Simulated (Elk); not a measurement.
**Second-order optical response of CdS (Greenockite)**

Wanted: χ(2) of CdS (Greenockite) below and across the gap. The cell comes from an older database entry, whose edges can differ from later determinations, mostly by under a per cent.

Program: Elk 11.2.3 (patched build). Level of theory: DFT, PBE, all-electron APW+lo, Dirac cores, scalar-relativistic bands, independent-particle optical response without local fields. Results are calculated unless marked as measured.

The database entry behind the starting cell differs from later determinations by our own check (about 0.35 % long), so it need not match the best structure at ambient conditions.

**1. Starting point**

Symmetry: P6_3mc, No. 186, hexagonal system. Conventional cell: a = 4.150 Å, b = 4.150 Å, c = 6.737 Å, α = 90.00°, β = 90.00°, γ = 120.00°. Nearest to Cd lie 4 S at 2.53 to 2.54 Å. S has 4 Cd at 2.53 to 2.54 Å nearest. Farther neighbours and most contacts between anions are not listed.

**2. Ground state**

The self-consistent density comes first; it also tells whether there is a gap, which decides the occupations and the need for a Drude term.

This step: DFT, PBE, all-electron APW+lo, Dirac cores, scalar-relativistic bands, ground state (Elk 11.2.3 (patched build)).

elk.in

```
tasks
  0
  120

xctype
  20

nempty
  14

lorbcnd
  .true.

rgkmax
  7.0

swidth
  0.0018375

maxscl
  100

epsengy
  1e-05

sppath
  './'

avec
  7.842363417191 0.000000000000 0.000000000000
  -3.921181708595 6.791685944997 0.000000000000
  0.000000000000 0.000000000000 12.731084901604

atoms
  2
  'Cd.in'
  2
  0.666666666667 0.333333333333 0.500000000000   0.000 0.000 0.000
  0.333333333333 0.666666666667 0.000000000000   0.000 0.000 0.000
  'S.in'
  2
  0.666666666667 0.333333333333 0.875000000000   0.000 0.000 0.000
  0.333333333333 0.666666666667 0.375000000000   0.000 0.000 0.000

ngridk
  9 9 5
```

The run is started by

```bash
> OMP_NUM_THREADS=4 elk
```

Numbers of over 12 decimals in the logs are rounded to 6 here.

What it wrote:

```text
┌─────────────────────────┐
│ Elk code version 11.2.3 │
└─────────────────────────┘

All units are atomic (Hartree, Bohr, etc.)

┌─────────────────────────────────────────────────┐
│ Ground-state run starting from atomic densities │
└─────────────────────────────────────────────────┘

Lattice vectors :
   7.842363417       0.000000000       0.000000000
  -3.921181709       6.791685945       0.000000000
   0.000000000       0.000000000       12.73108490

Reciprocal lattice vectors :
  0.8011851750      0.4625644765      -0.000000000
[...]
muffin-tins (core leakage)
  species : 1 (Cd)
[...]
species : 2 (S)
   atom 1                    :    14.43194677     (  0.8824289823E-04)
   atom 2                    :    14.43194677     (  0.8824289823E-04)
 total in muffin-tins        :    122.0088678
 total calculated charge     :    127.9986246
 total charge                :    128.0000000
 error                       :   0.1375388919E-02

┌──────────────────────────────┐
│ Self-consistent loop stopped │
└──────────────────────────────┘

Warning : core states of species 1 leak from the muffin-tin :   0.3043017795E-03

Wrote STATE.OUT
[key lines of the parts left out:]
total energy                :     -11990.521506998
```

Elapsed: 58 s, on 4 threads of Arm Neoverse V2, shared host; peak memory 0.24 GiB.

Read-outs, printed or worked out from the files:

| Quantity | Value |
| --- | --- |
| total energy | -11991 Ha |
| Fermi energy | 3.200 eV |
| DOS at the Fermi level | 3.25e-6 states/eV/cell |
| gap on the k-mesh | 1.187 eV |
| direct gap on the mesh | 1.187 eV |

There is a gap, 1.19 eV on this mesh (points off the mesh can give less).

**3. Independent particles**

The spectrum is a sum over vertical transitions between filled and empty bands at the fixed density, so many empty bands are needed.

This step: DFT, PBE, all-electron APW+lo, Dirac cores, scalar-relativistic bands, independent-particle optical response without local fields (Elk 11.2.3 (patched build)).

Edit elk.in of step 2 so:

```diff
@@ -1,4 +1,7 @@
 tasks
-  0
-  120
+  121
+
+optcomp
+  1 1
+  3 3
 
@@ -17,9 +20,7 @@
 swidth
-  0.0018375
+  0.0036749
 
-maxscl
-  100
-
-epsengy
-  1e-05
+wplot
+  400 100 0
+  0.0 0.80849
```

The run is started by

```bash
> OMP_NUM_THREADS=4 elk
```

What it wrote:

```text
┌─────────────────────────────────┐
│ Elk code version 11.2.3 started │
└─────────────────────────────────┘

Info(readinput): the functional depends on the density's gradient
 muffin-tin radial points multiplied by    2.00000
 (not where nrmtscf is given)

┌────────────────────┐
│ Current task : 121 │
└────────────────────┘
Info(checkmt): changed muffin-tin radius of species 1 (Cd) from   2.6000 to   2.5589
Info(checkmt): changed muffin-tin radius of species 2 (S) from   2.2000 to   2.1652

Info(findsymcrys): atomic basis shift (lattice) :
  0.3333333333      0.6666666667      0.5000000000
See GEOMETRY.OUT for new atomic positions

Info(dielectric):
 dielectric tensor written to EPSILON_ij.OUT
 optical conductivity written to SIGMA_ij.OUT
 for components
  i = 1, j = 1
  i = 3, j = 3

┌──────────────────┐
│ Elk code stopped │
└──────────────────┘
```

Run time: 4 s. Hardware: 4 threads; peak memory 0.05 GiB.

This step gave:

```
electronic dielectric constant ε∞, mean over x, y and z (by symmetry where fewer were run) : 6.353
```

The Im ε has structure finer than the step of the table below, so its rows give means over 0.5 eV, whole bins alone (the curve runs from 0 to 21.9 eV). Peaks (eV: height): E ∥ x 1.93: 2.98, 3.41: 4.15, 4.13: 7.48, 5.17: 7.31, 5.61: 7.40, 6.49: 8.26, 7.81: 7.49; E ∥ z 1.21: 2.01, 1.98: 3.83, 3.25: 3.70, 4.07: 7.24, 4.68: 10.8, 6.77: 9.26, 7.87: 8.30.

Sum at mesh points, not converged in k; values under the direct gap are tails of Lorentzian lines. The Im ε by photon energy; means over each step:

| photon energy (eV) | E ∥ x | E ∥ z |
| --- | --- | --- |
| 0.5 | 0.0680 | 0.0651 |
| 1.0 | 0.776 | 0.689 |
| 1.5 | 0.618 | 0.737 |
| 2.0 | 1.60 | 1.95 |
| 2.5 | 1.76 | 1.43 |
| 3.0 | 1.98 | 2.33 |
| 3.5 | 3.11 | 2.49 |
| 4.0 | 5.28 | 4.55 |
| 4.5 | 5.33 | 7.89 |
| 5.0 | 6.63 | 7.20 |
| 5.5 | 5.67 | 4.81 |
| 6.0 | 5.72 | 5.34 |
| 6.5 | 8.00 | 7.51 |
| 7.0 | 6.76 | 7.37 |
| 7.5 | 6.57 | 5.62 |
| 8.0 | 6.09 | 6.75 |
| 8.5 | 3.56 | 3.43 |
| 9.0 | 2.75 | 2.74 |
| 9.5 | 2.17 | 2.18 |
| 10.0 | 2.02 | 2.10 |
| 10.5 | 1.54 | 1.72 |
| 11.0 | 1.72 | 1.58 |
| 11.5 | 1.39 | 1.40 |
| 12.0 | 0.977 | 0.868 |
| 12.5 | 0.971 | 0.930 |
| 13.0 | 0.960 | 0.981 |
| 13.5 | 0.779 | 0.776 |
| 14.0 | 0.958 | 0.999 |
| 14.5 | 0.902 | 0.991 |
| 15.0 | 0.750 | 0.743 |
| 15.5 | 0.620 | 0.636 |
| 16.0 | 0.590 | 0.579 |
| 16.5 | 0.527 | 0.484 |
| 17.0 | 0.477 | 0.445 |
| 17.5 | 0.486 | 0.445 |
| 18.0 | 0.437 | 0.362 |
| 18.5 | 0.338 | 0.313 |
| 19.0 | 0.430 | 0.414 |
| 19.5 | 0.509 | 0.532 |
| 20.0 | 0.446 | 0.485 |
| 20.5 | 0.409 | 0.427 |
| 21.0 | 0.378 | 0.409 |
| 21.5 | 0.370 | 0.367 |

**4. Second-harmonic generation**

χ(2) couples two photons to one and vanishes in a crystal with a centre of inversion.

This step: DFT, PBE, all-electron APW+lo, Dirac cores, scalar-relativistic bands, independent-particle second-harmonic generation (Elk 11.2.3 (patched build)).

Edit elk.in of step 3 so:

```diff
@@ -1,7 +1,8 @@
 tasks
-  121
+  125
 
 optcomp
-  1 1
-  3 3
+  1 1 3
+  3 1 1
+  3 3 3
 
@@ -20,7 +21,7 @@
 swidth
-  0.0036749
+  0.0018375
 
 wplot
-  400 100 0
-  0.0 0.80849
+  240 100 0
+  0.0 0.2205
```

The run is started by

```bash
> OMP_NUM_THREADS=4 elk
```

What it wrote:

```text
┌─────────────────────────────────┐
│ Elk code version 11.2.3 started │
└─────────────────────────────────┘

Info(readinput): the functional depends on the density's gradient
 muffin-tin radial points multiplied by    2.00000
 (not where nrmtscf is given)

Info(elk): several copies of Elk may be running in this path
(this could be intentional, or result from a previous crash,
 or arise from an incorrect MPI compilation)

┌────────────────────┐
│ Current task : 125 │
└────────────────────┘
Info(checkmt): changed muffin-tin radius of species 1 (Cd) from   2.6000 to   2.5589
[...]
0.3333333333      0.6666666667      0.5000000000
See GEOMETRY.OUT for new atomic positions

Info(nonlinopt):
 Following the convention in Phys. Rev. B 48, 11705 (1993) and
 Phys. Rev. B 53, 10751 (1996), the second-order response
 functions χ_II(-2ω;ω,ω), η_II(-2ω;ω,ω) and i/2ω σ_II(-2ω;ω,ω)
 were written to the files CHI_II_2WWW_abc.OUT,
 ETA_II_2WWW_abc.OUT and SIGMA_II_2WWW_abc.OUT, respectively

 The total second-order response function χ(-2ω;ω,ω) was
 written to the file CHI_2WWW_abc.OUT

 This was done for Cartesian components :
  a = 1, b = 1, c = 3
  a = 3, b = 1, c = 1
  a = 3, b = 3, c = 3

┌──────────────────┐
│ Elk code stopped │
└──────────────────┘
```

Run time: 6.9 s. Hardware: 4 threads; peak memory 0.05 GiB.

Numbers from this step:

| Item | Value |
| --- | --- |
| largest chi(2) component at low energy | 43.00 pm/V |
| largest chi(2) at a resonance | 710.4 pm/V |

Sum at mesh points, not converged in k. The |χ(2)(−2ω;ω,ω)| by pump photon energy:

| pump photon energy (eV) | xxz (pm/V) | zxx (pm/V) | zzz (pm/V) |
| --- | --- | --- | --- |
| 0.25 | 32.5 | 27.1 | 45.1 |
| 0.50 | 50.4 | 42.6 | 57.5 |
| 0.75 | 21.5 | 7.34 | 39.7 |
| 1.00 | 56.7 | 22.9 | 71.6 |
| 1.25 | 27.5 | 81.5 | 62.1 |
| 1.50 | 37.1 | 34.5 | 71.8 |
| 1.75 | 46.0 | 60.5 | 90.8 |
| 2.00 | 64.2 | 88.7 | 143 |
| 2.25 | 47.6 | 97.8 | 305 |
| 2.50 | 54.8 | 53.4 | 195 |
| 2.75 | 69.0 | 50.5 | 235 |
| 3.00 | 86.5 | 85.3 | 349 |
| 3.25 | 160 | 110 | 290 |
| 3.50 | 92.1 | 26.9 | 267 |
| 3.75 | 149 | 191 | 202 |
| 4.00 | 260 | 218 | 462 |
| 4.25 | 146 | 44.2 | 174 |
| 4.50 | 124 | 135 | 168 |
| 4.75 | 138 | 138 | 174 |
| 5.00 | 44.3 | 65.2 | 480 |
| 5.25 | 17.7 | 134 | 66.3 |
| 5.50 | 20.3 | 30.3 | 85.0 |
| 5.75 | 46.2 | 67.3 | 10.1 |

**5. Results**

- electronic dielectric constant ε∞, mean over x, y and z (by symmetry where fewer were run) (independent particles): 6.35
- largest chi(2) component at low energy (second-harmonic generation, zzz): 43.0 pm/V

What this shows: The largest component at low energy is 43.0 pm/V; the highest resonance of the components run reaches 710 pm/V on the program's fine grid, a height that hangs on mesh and broadening. Excitons and phonon-assisted transitions are missing, and so are local fields; PBE gaps are as a rule too small, which pulls the onset down and ε∞ up. In the base run the sum runs over mesh points 0.19 Å⁻¹ apart with no interpolation, so peaks are partly noise of the mesh; over so small a direct gap single mesh points weigh heavily, so ε∞, n and their changes from run to run can be far off. These are independent-particle sums without local fields or excitons, and a gap that is too small makes χ(2) too large. Besides steps told in other documents, this task had 3 steps that ran out of time; those not told in a step above aren't shown.

[Machine, clock and banner lines and Python warnings are left out of the logs.]

[Logs are printed without paths, hosts, clocks, repeated set-up lines and the standing remarks that a program may print on its own settings, such as how far it seeks lower states.]

[Hosts, paths, dates, database ids (printed as entryN), source tags and the programs' standing remarks are cut or masked in the printed files.]
